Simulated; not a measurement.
## The substitutional impurity W_B in BP (F-43m) at charge 0

Aim: the structure, spin and electronic states of W_B in BP (F-43m) with charge 0. The model is a cell of 54 host atoms with 1 B taken out and 1 W put in.

Calculated with an electronic-structure code; plane-wave PAW DFT, r2SCAN; relaxation and single points of a defect supercell.

## (1) The structure

The cell holds 54 atoms: 26 B, 27 P and 1 W. Cell: a = 9.623 Å, b = 9.623 Å, c = 9.623 Å, α = 60.0°, β = 60.0°, γ = 60.0°. It derives from BP (space group F-43m). Nearest the centre at fractional (0.667, 0.333, 0.667): W47 at 0.00 Å, P22 at 1.96 Å, P40 at 1.96 Å, P24 at 1.96 Å, P28 at 1.96 Å, B41 at 3.21 Å, B35 at 3.21 Å, B29 at 3.21 Å.

Screening for the image-charge correction: ε∞ = 9.31, ε0 = 9.42, computed on the host (DFPT, PBEsol, on the r2SCAN cell), and a cell off the functional's own equilibrium shifts the ionic part.

The cell's shortest repeat is 9.6 Å.

The run is spin-polarised, with the moment locked to 1 μB.

## (2) Relaxing the atoms, r2SCAN

Random displacements of about 0.05 Å break the site symmetry at the start, so that the relaxation can reach a distorted minimum if there is one. Forces are taken on a 2×2×2 shifted mesh. The electron count is odd, so at least one spin is unpaired; this run locks the moment at 1 μB.

The input, q0_M1.relax/input.yaml:

```yaml
crystal:
  lattice:
    - [0.0, 6.80455623, 6.80455623]
    - [6.80455623, 0.0, 6.80455623]
    - [6.80455623, 6.80455623, 0.0]
  atoms:
    - { symbol: B, position: [0.0, 0.0, 0.0] }
    - { symbol: P, position: [0.25, 0.25, 0.25] }
    - { symbol: B, position: [0.0, 0.0, 0.33333333] }
    - { symbol: P, position: [0.25, 0.25, 0.58333333] }
    - { symbol: B, position: [0.0, 0.0, 0.66666667] }
    - { symbol: P, position: [0.25, 0.25, 0.91666667] }
    - { symbol: B, position: [0.0, 0.33333333, 0.0] }
    - { symbol: P, position: [0.25, 0.58333333, 0.25] }
    - { symbol: B, position: [0.0, 0.33333333, 0.33333333] }
    - { symbol: P, position: [0.25, 0.58333333, 0.58333333] }
    - { symbol: B, position: [0.0, 0.33333333, 0.66666667] }
    - { symbol: P, position: [0.25, 0.58333333, 0.91666667] }
    - { symbol: B, position: [0.0, 0.66666667, 0.0] }
    - { symbol: P, position: [0.25, 0.91666667, 0.25] }
    - { symbol: B, position: [0.0, 0.66666667, 0.33333333] }
    - { symbol: P, position: [0.25, 0.91666667, 0.58333333] }
    - { symbol: B, position: [0.0, 0.66666667, 0.66666667] }
    - { symbol: P, position: [0.25, 0.91666667, 0.91666667] }
    - { symbol: B, position: [0.33333333, 0.0, 0.0] }
    - { symbol: P, position: [0.58333333, 0.25, 0.25] }
    - { symbol: B, position: [0.33333333, 0.0, 0.33333333] }
    - { symbol: P, position: [0.58333333, 0.25, 0.58333333] }
    - { symbol: B, position: [0.33333333, 0.0, 0.66666667] }
    - { symbol: P, position: [0.58333333, 0.25, 0.91666667] }
    - { symbol: B, position: [0.33333333, 0.33333333, 0.0] }
    - { symbol: P, position: [0.58333333, 0.58333333, 0.25] }
    - { symbol: B, position: [0.33333333, 0.33333333, 0.33333333] }
    - { symbol: P, position: [0.58333333, 0.58333333, 0.58333333] }
    - { symbol: B, position: [0.33333333, 0.33333333, 0.66666667] }
    - { symbol: P, position: [0.58333333, 0.58333333, 0.91666667] }
    - { symbol: B, position: [0.33333333, 0.66666667, 0.0] }
    - { symbol: P, position: [0.58333333, 0.91666667, 0.25] }
    - { symbol: B, position: [0.33333333, 0.66666667, 0.33333333] }
    - { symbol: P, position: [0.58333333, 0.91666667, 0.58333333] }
    - { symbol: B, position: [0.33333333, 0.66666667, 0.66666667] }
    - { symbol: P, position: [0.58333333, 0.91666667, 0.91666667] }
    - { symbol: B, position: [0.66666667, 0.0, 0.0] }
    - { symbol: P, position: [0.91666667, 0.25, 0.25] }
    - { symbol: B, position: [0.66666667, 0.0, 0.33333333] }
    - { symbol: P, position: [0.91666667, 0.25, 0.58333333] }
    - { symbol: B, position: [0.66666667, 0.0, 0.66666667] }
    - { symbol: P, position: [0.91666667, 0.25, 0.91666667] }
    - { symbol: B, position: [0.66666667, 0.33333333, 0.0] }
    - { symbol: P, position: [0.91666667, 0.58333333, 0.25] }
    - { symbol: B, position: [0.66666667, 0.33333333, 0.33333333] }
    - { symbol: P, position: [0.91666667, 0.58333333, 0.58333333] }
    - { symbol: W, position: [0.66666667, 0.33333333, 0.66666667], spin: 1.0 }
    - { symbol: P, position: [0.91666667, 0.58333333, 0.91666667] }
    - { symbol: B, position: [0.66666667, 0.66666667, 0.0] }
    - { symbol: P, position: [0.91666667, 0.91666667, 0.25] }
    - { symbol: B, position: [0.66666667, 0.66666667, 0.33333333] }
    - { symbol: P, position: [0.91666667, 0.91666667, 0.58333333] }
    - { symbol: B, position: [0.66666667, 0.66666667, 0.66666667] }
    - { symbol: P, position: [0.91666667, 0.91666667, 0.91666667] }
  host:
    repeats: [3, 3, 3]
    atoms:
      - { symbol: B, position: [0.0, 0.0, 0.0] }
      - { symbol: P, position: [0.75, 0.75, 0.75] }
basis:
  ecutwfc: 500
  xc_grid: 2
hamiltonian:
  xc: r2scan
  pseudopotentials: { kind: paw, paw: { folder: soft_1 } }
kpoints:
  mp_grid: { grid: [2, 2, 2], shift: [0.5, 0.5, 0.5] }
magnetization:
  spin_polarized: true
  initial_magnetization: 1
  spin_locking: { lock_magnetization: hard }
scf:
  occupations: { method: fixed }
  max_iter: 80
output:
  forces: true
  charged_corrections:
    epsilon: 9.31
    static_epsilon: 9.42
    defect_position: [0.666667, 0.333333, 0.666667]
relax:
  f_tol: 0.02
  max_steps: 80
  random_displacement: { amplitude: 0.05, seed: 1809 }
checkpoint:
  write: "../q0_M1.relax.run"
  compress: false
  write_wavefunctions: true
  write_every: 100000
```

On the command line:

```console
$ dft run input.yaml --threads 4 --pin off --max-ram 7536MiB --backend cpu --events-out ev --progress --plain --runs-dir out
```

Numbers of over 12 decimals in the logs are rounded to 6 here.

What it wrote:

```text
[... repeated set-up lines and file paths are left out, and long positions are rounded to six places ...]
Warning: This run holds its total moment fixed (magnetization.spin_locking.lock_magnetization: hard) and mixes its density by anderson or broyden (scf.mixing.algorithm, typed or taken by auto). [...]
Engine: dft, aarch64-unknown-linux-gnu
Pseudopotentials: kind: paw
Pseudopotential: B, paw, valence charge 3, recommended cutoff 500 eV (meta_gga), soft_1/B.paw
Pseudopotential: P, paw, valence charge 5, recommended cutoff 500 eV (meta_gga), soft_1/P.paw
Pseudopotential: W, paw, valence charge 14, recommended cutoff 500 eV (meta_gga), soft_1/W.paw
Functional definition: r2SCAN
  parameter k0 = 0.174
  parameter k1 = 0.065
  parameter a1 = 4.9479
  exchange = r2scan_x(k0 = k0, k1 = k1, a1 = a1)
  correlation = r2scan_c
Crystal: 54 atoms, lattice volume = 630.129 Å³
Basis set: ecut = 500 eV, 16049 PW (Γ), exchange–correlation on 144×144×144 points (8 copies of the dense FFT grid, shifted against one another)
Bands: 168, of which v1, the nominal top of the filled ones, is band 114 counted from 1 (113 counted from 0)
Symmetry: 1 space group operations
k-points: 4 of 8 (time reversal used)
Non-local potential: B, projectors of the file, l = 0: 2, l = 1: 2, l = 2: 1
Non-local potential: P, projectors of the file, l = 0: 2, l = 1: 2, l = 2: 1
Non-local potential: W, projectors of the file, l = 0: 3, l = 1: 2, l = 2: 2, l = 3: 1
PAW form: soft (Blöchl's): semilocal exchange-correlation on the pseudo side does not see the compensation charge
PAW frozen core: B, regenerated for the run's functional (the file was generated under x = pbe(κ = 0.804, μ = 0.219515), c = pbe(β = 0.066725))
PAW frozen core: P, regenerated for the run's functional (the file was generated under x = pbe(κ = 0.804, μ = 0.219515), c = pbe(β = 0.066725))
PAW frozen core: W, regenerated for the run's functional (the file was generated under x = pbe(κ = 0.804, μ = 0.219515), c = pbe(β = 0.066725))
PAW one-centre angular grid: B, 302 points (default); XC on 223 of its mesh's 2233 points in the sphere
PAW one-centre angular grid: P, 302 points (default); XC on 160 Gauss nodes
PAW one-centre angular grid: W, 590 points (default); XC on 160 Gauss nodes
Initial density: superposition of atomic densities (chi_scale 0.1, normalization cell)
Starting moments: Σ|m| = 1 μB on 1 of 54 sites
Initial wavefunctions: pseudopotential atomic-orbital guess
Functional: x = r2scan, c = r2scan; τ floored in thin density (d = 2e-4 eV/Å³)
SCF iter   1: F=—  HF=-34989.400210 eV  |F-HF|=—  |Δ(HF+E_count)|=         —  Δρ=4.47e-2 (↑4.30e-2 ↓4.47e-2)  dr2=5.72e1  dr2_τ=1.64e0  dr2_m=2.66e-1  M=1.000 μB ∫|m|=1.047 μB  β_m=1.20  ethr=3.10e-3  ⟨swp⟩=6.9  Hψ=5444  notcnv=0  defer=412
preconditioner: auto → Resta (q_TF=auto, 2.301 Å⁻¹)  ε∞=4.6  [insulator: Δε(μ)=0.187 eV  Ē_g=11.559 eV  n_scr=136 (ndim 8)  ℏωp=21.9 eV  f_vac=0.000  ε∞_Penn≈4.6]
spin=Collinear: Resta preconditioning applied to the charge; magnetization (m = ρ↑ − ρ↓) channel mixes plain (no charge-response kernel on spin).
SCF iter   2: F=—  HF=-34981.763681 eV  |F-HF|=—  |Δ(HF+E_count)|=    7.64e0  Δρ=3.00e-2 (↑3.00e-2 ↓2.98e-2)  dr2=2.31e1  dr2_τ=9.44e-2  dr2_m=1.42e-2  M=1.000 μB ∫|m|=1.070 μB  β_m=1.20  ethr=3.10e-3  ⟨swp⟩=3.1  Hψ=2129  notcnv=0  defer=410  κ⁻¹=1.0e0(r=1)
SCF iter   3: F=—  HF=-34978.898438 eV  |F-HF|=—  |Δ(HF+E_count)|=    2.87e0  Δρ=1.41e-2 (↑1.41e-2 ↓1.41e-2)  dr2=4.74e0  dr2_τ=2.24e-2  dr2_m=8.36e-3  M=1.000 μB ∫|m|=1.186 μB  β_m=1.20  ethr=3.10e-3  ⟨swp⟩=3.0  Hψ=1815  notcnv=0  defer=417  κ⁻¹=1.0e-1(r=2)
SCF iter   4: F=—  HF=-34978.497608 eV  |F-HF|=—  |Δ(HF+E_count)|=   4.01e-1  Δρ=5.77e-3 (↑5.77e-3 ↓5.74e-3)  dr2=8.51e-1  dr2_τ=4.66e-3  dr2_m=1.97e-3  M=1.000 μB ∫|m|=1.173 μB  β_m=1.20  ethr=2.09e-3  ⟨swp⟩=3.0  Hψ=2305  notcnv=0  defer=411  κ⁻¹=2.6e-2(r=3)
SCF iter   5: F=—  HF=-34978.479387 eV  |F-HF|=—  |Δ(HF+E_count)|=   1.82e-2  Δρ=2.56e-3 (↑2.56e-3 ↓2.55e-3)  dr2=1.84e-1  dr2_τ=5.91e-4  dr2_m=3.65e-4  M=1.000 μB ∫|m|=1.138 μB  β_m=1.20  ethr=3.75e-4  ⟨swp⟩=2.5  Hψ=980  notcnv=0  defer=420  κ⁻¹=2.8e-3(r=4)
SCF iter   6: F=—  HF=-34978.484763 eV  |F-HF|=—  |Δ(HF+E_count)|=   5.38e-3  Δρ=9.14e-4 (↑9.14e-4 ↓8.51e-4)  dr2=1.30e-2  dr2_τ=2.51e-4  dr2_m=3.16e-4  M=1.000 μB ∫|m|=1.135 μB  β_m=1.20  ethr=8.11e-5  ⟨swp⟩=3.0  Hψ=1975  notcnv=0  defer=420  κ⁻¹=6.0e-4(r=5)
SCF iter   7: F=—  HF=-34978.487827 eV  |F-HF|=—  |Δ(HF+E_count)|=   3.06e-3  Δρ=5.44e-4 (↑5.44e-4 ↓5.34e-4)  dr2=3.87e-3  dr2_τ=9.65e-5  dr2_m=9.45e-6  M=1.000 μB ∫|m|=1.137 μB  β_m=1.20  ethr=5.74e-6  ⟨swp⟩=3.1  Hψ=1898  notcnv=0  defer=420  κ⁻¹=4.6e-5(r=6)
SCF iter   8: F=—  HF=-34978.489616 eV  |F-HF|=—  |Δ(HF+E_count)|=   1.79e-3  Δρ=2.06e-4 (↑2.02e-4 ↓2.06e-4)  dr2=4.97e-4  dr2_τ=1.48e-5  dr2_m=5.05e-6  M=1.000 μB ∫|m|=1.137 μB  β_m=1.20  ethr=1.70e-6  ⟨swp⟩=3.0  Hψ=2214  notcnv=0  defer=420  κ⁻¹=1.2e-5(r=7)
SCF iter   9: F=—  HF=-34978.489955 eV  |F-HF|=—  |Δ(HF+E_count)|=   3.39e-4  Δρ=7.73e-5 (↑7.73e-5 ↓7.59e-5)  dr2=9.43e-5  dr2_τ=7.66e-7  dr2_m=9.66e-7  M=1.000 μB ∫|m|=1.137 μB  β_m=1.20  ethr=2.19e-7  ⟨swp⟩=3.0  Hψ=1861  notcnv=0  defer=420  κ⁻¹=2.2e-6(r=8)
SCF iter  10: F=—  HF=-34978.489997 eV  |F-HF|=—  |Δ(HF+E_count)|=   4.15e-5  Δρ=2.27e-5 (↑2.27e-5 ↓1.90e-5)  dr2=7.34e-6  dr2_τ=1.29e-7  dr2_m=2.94e-7  M=1.000 μB ∫|m|=1.137 μB  β_m=1.20  ethr=4.41e-9  ⟨swp⟩=3.0  Hψ=4525  notcnv=0  κ⁻¹=7.2e-7(r=8)
SCF iter  11: F=—  HF=-34978.489998 eV  |F-HF|=—  |Δ(HF+E_count)|=   1.43e-6  Δρ=9.43e-6 (↑9.43e-6 ↓9.23e-6)  dr2=1.44e-6  dr2_τ=5.76e-8  dr2_m=6.55e-8  M=1.000 μB ∫|m|=1.136 μB  β_m=1.20  ethr=3.23e-9  ⟨swp⟩=4.0  Hψ=3414  notcnv=0  κ⁻¹=4.8e-7(r=8)
SCF iter  12: F=-34978.489998 eV  HF=-34978.489998 eV  |F-HF|=2.46e-7  |Δ(HF+E_count)|=   1.75e-7  Δρ=5.44e-6 (↑4.62e-6 ↓5.44e-6)  dr2=4.42e-7  dr2_τ=1.74e-8  dr2_m=6.93e-9  M=1.000 μB ∫|m|=1.136 μB  ethr=6.35e-10  ⟨swp⟩=4.0  Hψ=3200  notcnv=0
SCF 1 converged in 12 iterations: F = -34978.489998 eV  dr2 = 4.42e-7
  greatest PAW one-centre occupation: 1.000 electrons in one spin orbital (limit 2), on the W atom at site 46 (counted from 0), in its partial waves of l = 0
relax step   1: F+E_penalty+E_count = -34978.48999763 eV  Δ(F+E_penalty+E_count) = +0.000e0 eV  max|allowed force component| = 8.958e0 eV/Å  Δτ_max = 0.0000 Å  (12 SCF iters, dr2 threshold 1.00e-5 eV, accepted)
[... the SCF cycles and remarks between the steps are left out from here to the last step ...]
[...]
relax step   8: F+E_penalty+E_count = -34986.11019243 eV  Δ(F+E_penalty+E_count) = -8.339e-8 eV  max|allowed force component| = 1.337e-2 eV/Å  Δτ_max = 0.0000 Å  (3 SCF iters, accepted)
relax step   9: F+E_penalty+E_count = -34986.11024506 eV  Δ(F+E_penalty+E_count) = -5.263e-5 eV  max|allowed force component| = 3.580e-3 eV/Å  Δτ_max = 0.0012 Å  (8 SCF iters, accepted)
SCF iter   1: F=—  HF=-34986.110242 eV  |F-HF|=—  |Δ(HF+E_count)|=         —  Δρ=2.09e-5 (↑2.08e-5 ↓2.09e-5)  dr2=6.23e-6  dr2_τ=5.47e-6  dr2_m=4.57e-7  M=1.000 μB ∫|m|=1.226 μB  β_m=1.20  ethr=2.76e-8  ⟨swp⟩=5.0  Hψ=2704  notcnv=0  defer=420
SCF iter   2: F=—  HF=-34986.110252 eV  |F-HF|=—  |Δ(HF+E_count)|=   9.43e-6  Δρ=1.71e-5 (↑1.41e-5 ↓1.71e-5)  dr2=3.97e-6  dr2_τ=2.40e-8  dr2_m=9.38e-8  M=1.000 μB ∫|m|=1.226 μB  β_m=1.20  ethr=2.75e-9  ⟨swp⟩=2.1  Hψ=2317  notcnv=0  defer=420  κ⁻¹=1.0e0(r=1)
SCF iter   3: F=—  HF=-34986.110252 eV  |F-HF|=—  |Δ(HF+E_count)|=   4.41e-7  Δρ=1.47e-5 (↑1.01e-5 ↓1.47e-5)  dr2=2.55e-6  dr2_τ=1.37e-8  dr2_m=6.92e-8  M=1.000 μB ∫|m|=1.226 μB  β_m=1.20  ethr=1.75e-9  ⟨swp⟩=2.6  Hψ=1869  notcnv=0  defer=420  κ⁻¹=8.0e-2(r=2)
SCF iter   4: F=—  HF=-34986.110253 eV  |F-HF|=—  |Δ(HF+E_count)|=   4.70e-7  Δρ=1.24e-5 (↑7.81e-6 ↓1.24e-5)  dr2=1.86e-6  dr2_τ=5.43e-9  dr2_m=3.58e-8  M=1.000 μB ∫|m|=1.226 μB  β_m=1.20  ethr=1.12e-9  ⟨swp⟩=3.0  Hψ=1876  notcnv=0  defer=420  κ⁻¹=2.7e-3(r=3)
SCF iter   5: F=—  HF=-34986.110253 eV  |F-HF|=—  |Δ(HF+E_count)|=   9.44e-8  Δρ=4.06e-6 (↑4.06e-6 ↓3.50e-6)  dr2=2.92e-7  dr2_τ=1.75e-9  dr2_m=4.16e-9  M=1.000 μB ∫|m|=1.226 μB  β_m=1.20  ethr=8.20e-10  ⟨swp⟩=3.5  Hψ=1903  notcnv=0  defer=420  κ⁻¹=9.5e-4(r=4)
SCF iter   6: F=—  HF=-34986.110253 eV  |F-HF|=—  |Δ(HF+E_count)|=   1.90e-8  Δρ=2.29e-6 (↑1.99e-6 ↓2.29e-6)  dr2=5.59e-8  dr2_τ=9.84e-10  dr2_m=6.73e-9  M=1.000 μB ∫|m|=1.226 μB  β_m=1.20  ethr=4.41e-11  ⟨swp⟩=3.0  Hψ=4366  notcnv=0  κ⁻¹=8.4e-4(r=5)
SCF iter   7: F=—  HF=-34986.110253 eV  |F-HF|=—  |Δ(HF+E_count)|=   4.71e-8  Δρ=1.14e-6 (↑8.39e-7 ↓1.14e-6)  dr2=1.17e-8  dr2_τ=1.61e-10  dr2_m=1.04e-9  M=1.000 μB ∫|m|=1.226 μB  β_m=1.20  ethr=2.46e-11  ⟨swp⟩=5.8  Hψ=3724  notcnv=0  κ⁻¹=5.0e-4(r=6)
SCF iter   8: F=-34986.110253 eV  HF=-34986.110253 eV  |F-HF|=8.22e-10  |Δ(HF+E_count)|=   3.82e-9  Δρ=4.55e-7 (↑4.46e-7 ↓4.55e-7)  dr2=3.37e-9  dr2_τ=2.49e-11  dr2_m=3.50e-11  M=1.000 μB ∫|m|=1.226 μB  ethr=5.17e-12  ⟨swp⟩=4.9  Hψ=3243  notcnv=0
SCF 10 converged in 8 iterations: F = -34986.110253 eV  dr2 = 3.37e-9
relax step  10: F+E_penalty+E_count = -34986.11025270 eV  Δ(F+E_penalty+E_count) = -7.640e-6 eV  max|allowed force component| = 1.633e-3 eV/Å  Δτ_max = 0.0005 Å  (8 SCF iters, accepted)
NSCF: frozen V_eff on 4 k-points
the band table was solved once a step of the walk had ended and its energy, with any forces and stress, was formed, with the checks that follow a solve (8080 applications of the Hamiltonian). They found nothing against the state; [...]
iter 1 solved again at ethr=1.48e-12 eV; its pass at ethr=3.10e-3 eV (dr2=3.35e-9 eV) is discarded
SCF iter   1: F=—  HF=-34986.110253 eV  |F-HF|=—  |Δ(HF+E_count)|=         —  Δρ=4.55e-7 (↑4.44e-7 ↓4.55e-7)  dr2=3.35e-9  dr2_τ=2.48e-11  dr2_m=3.47e-11  M=1.000 μB ∫|m|=1.226 μB  β_m=1.20  ethr=1.48e-12  ⟨swp⟩=2.2  Hψ=4634  notcnv=0
SCF iter   2: F=-34986.110253 eV  HF=-34986.110253 eV  |F-HF|=7.35e-10  |Δ(HF+E_count)|=  4.73e-10  Δρ=3.31e-7 (↑3.31e-7 ↓3.26e-7)  dr2=1.82e-9  dr2_τ=1.12e-11  dr2_m=1.44e-12  M=1.000 μB ∫|m|=1.226 μB  ethr=1.48e-12  ⟨swp⟩=2.0  Hψ=2284  notcnv=0
SCF 11 converged in 2 iterations: F = -34986.110253 eV  dr2 = 1.82e-9
NSCF: frozen V_eff on 4 k-points
the band table was solved once a step of the walk had ended and its energy, with any forces and stress, was formed, with the checks that follow a solve (4954 applications of the Hamiltonian). They found nothing against the state; [...]
SCF converged after 2 iterations
Stability not checked: this state was not tested for a lower state beside it, because the mixer in use, unlike msr1, does not test its closes by its own steps (another_mixer; see scf.mixing.algorithm and scf.lower_state_search)
Magnetization: 1.0000 μB (114.0000 up, 113.0000 down)
Absolute magnetization: 1.2291 μB (∫|ρ↑−ρ↓|, with the PAW one-centre terms)
Spin contamination: 0.0269 ħ² per cell (⟨S²⟩ above its minimum at these occupations)
Per-site moments (μB) at R_I (Å): [(-2.0050611842281927e-5, 0.808400), (0.00327509, 0.794922), (-0.000175301, 0.808358), [... 51 left out ...]
Free energy (F): -34986.110253 eV
Harris-Foulkes:  -34986.110253 eV  (|F-HF|=7.35e-10)
Internal energy: -34986.110253 eV  (E = F + TS)
E sigma→0 (E₀):  -34986.110253 eV
Fermi energy:    10.495953 (↑ 10.152678, ↓ 10.495953) eV
--- Per-component energies (eV) ---
  E_band       = 343.395036
  E_kinetic    = 3668.200960
  E_local      = -3010.237923  (includes V_loc(G=0)·N_el)
  E_nonlocal   = 1022.822395
  E_hartree    = 1066.419972
  E_xc         = -2969.534514
  E_vxc        = -3169.245266  (∫ρ·V_xc dr)
  E_paw        = -25962.989932  (= ΣΔE_a)
  E_vpaw       = -446.777303  (= ΣTr[D̂ρ^β])
  E_aug_tail   = 0.000076  (compensation charges beyond the density's cutoff)
  E_vtau       = 145.792128  (kinetic-family band-sum trace: ∫τ·v_τ [+ j·A + Jᵃ·Aᵃ] dr)
  E_ewald      = -8797.270894
  E_core_change = -3.520392  (= ΣΔE_core)
  E_smearing   = -0.000000  (= −TS)
  E_closure    = 0.000000  (closes the sum)
  Σ components = -34986.110253   (vs F -34986.110253, Δ=0.00e0)
--- Forces (eV/Å), atoms counted from 1 ---
  atom   1  B     -0.00027337    -0.00016993    -0.00027327
  atom   2  P     -0.00038926    -0.00081541    -0.00040004
  [... 19 atoms left out ...]
  atom  22  P     -0.00015429    -0.00051677     0.00059838
  [... 1 atom left out ...]
  atom  24  P     -0.00091055    -0.00026133    -0.00101237
  atom  25  B      0.00089551     0.00106487    -0.00037126
  [... 2 atoms left out ...]
  atom  28  P      0.00095374     0.00053453     0.00026702
  atom  29  B      0.00041767     0.00083696    -0.00016936
  [... 5 atoms left out ...]
  atom  35  B      0.00000883     0.00018175    -0.00079248
  [... 4 atoms left out ...]
  atom  40  P     -0.00041809     0.00106021    -0.00064339
  atom  41  B     -0.00010550     0.00009036    -0.00047361
  [... 3 atoms left out ...]
  atom  45  B      0.00018303     0.00085312     0.00040449
  [... 1 atom left out ...]
  atom  47  W     -0.00012449    -0.00078213    -0.00047234
  [... 7 atoms left out ...]
  max |Σ_I F_I| component: 2.53e-3 eV/Å
--- Band table (eV; the first three rows and the last of 8) ---
  k-point 0 ↑: bands = ["-64.4320", "-28.4975", "-28.4832", "-28.2885", [... 160 left out ...] "16.1125", "16.4470", "16.5982", "16.6259"]
  k-point 1 ↑: bands = ["-64.4320", "-28.4975", "-28.4832", "-28.2885", [... 160 left out ...] "15.9856", "16.0488", "16.1613", "16.2457"]
  [... further k-points left out ...]
--- Relaxed structure (10 steps of the walk, 10 accepted, 0 SCFs on fresh bases) ---
  F+E_penalty+E_count = -34986.11025270 eV   max|allowed force component| = 1.633e-3 eV/Å
  atoms:
    - { symbol: B, position: [0.000501, -0.000391, 0.000685] }
    - { symbol: P, position: [0.249643, 0.250235, 0.249962] }
    [... 19 atoms left out ...]
    - { symbol: P, position: [0.571687, 0.237574, 0.571713] }
    [... 1 atom left out ...]
    - { symbol: P, position: [0.573365, 0.239508, 0.948314] }
    - { symbol: B, position: [0.328694, 0.333312, 0.004716] }
    [... 2 atoms left out ...]
    - { symbol: P, position: [0.573368, 0.614167, 0.573613] }
    - { symbol: B, position: [0.327940, 0.333419, 0.667516] }
    [... 5 atoms left out ...]
    - { symbol: B, position: [0.328693, 0.670632, 0.667403] }
    [... 4 atoms left out ...]
    - { symbol: P, position: [0.948628, 0.239590, 0.573689] }
    - { symbol: B, position: [0.667301, -0.006107, 0.668106] }
    [... 3 atoms left out ...]
    - { symbol: B, position: [0.667287, 0.333993, 0.328025] }
    [... 1 atom left out ...]
    - { symbol: W, position: [0.665932, 0.331330, 0.665480] }
    [... 7 atoms left out ...]
```

It took 12 min on 4 threads of Arm Neoverse V1, shared host; peak memory 3.7 GiB.

Step by step:

| step | energy less that of the first step (eV) | largest force component (eV/Å) |
| --- | --- | --- |
| 1 | 0.0000 | 8.9583 |
| 2 | -6.3857 | 2.7139 |
| 3 | -7.2913 | 1.7531 |
| 4 | -7.6022 | 0.2514 |
| 5 | -7.6154 | 0.1691 |
| 6 | -7.6191 | 0.0872 |
| 7 | -7.6202 | 0.0131 |
| 8 | -7.6202 | 0.0134 |
| 9 | -7.6202 | 0.0036 |
| 10 | -7.6203 | 0.0016 |

The atoms that moved most (Å, from the sites as typed, ahead of the random displacement, the mean shift of all atoms taken out):

| atom | dx | dy | dz | length |
| --- | --- | --- | --- | --- |
| P22 | -0.164 | -0.163 | -0.163 | 0.283 |
| P40 | -0.137 | 0.147 | 0.147 | 0.249 |
| P24 | 0.143 | 0.143 | -0.139 | 0.245 |
| P28 | 0.143 | -0.139 | 0.143 | 0.245 |
| B29 | 0.006 | -0.036 | -0.036 | 0.051 |
| B41 | -0.032 | 0.009 | -0.037 | 0.050 |
| B45 | -0.032 | -0.037 | 0.009 | 0.050 |
| B11 | 0.005 | 0.035 | 0.035 | 0.049 |

The largest force component ends at 0.0016 eV/Å, within the tolerance of 0.02 eV/Å. The energy fell by 7.62 eV, counted from the randomly displaced start.

Neighbours of W47 at the end:

| atom | distance (Å) |
| --- | --- |
| P22 | 2.214 |
| P40 | 2.222 |
| P24 | 2.223 |
| P28 | 2.223 |
| B41 | 3.228 |
| B45 | 3.228 |
| B29 | 3.233 |
| B5 | 3.248 |
| B9 | 3.248 |
| B25 | 3.255 |
| B35 | 3.255 |
| B37 | 3.256 |
| B51 | 3.256 |
| B53 | 3.277 |
| B43 | 3.277 |
| B11 | 3.282 |

(Part 1 of 2 ends here.)

[Logs are printed without paths, hosts, clocks, repeated set-up lines and the standing remarks that a program may print on its own settings, such as how far it seeks lower states.]

[Hosts, paths, dates, database ids (printed as entryN), source tags and the programs' standing remarks are cut or masked in the printed files.]

[A defect's name tells the site on which it was built; relaxed atoms can leave that site.]

[For some hosts the program warned that the k-mesh of the response run may be too coarse for force constants and the static dielectric constant; such warnings are not shown here.]
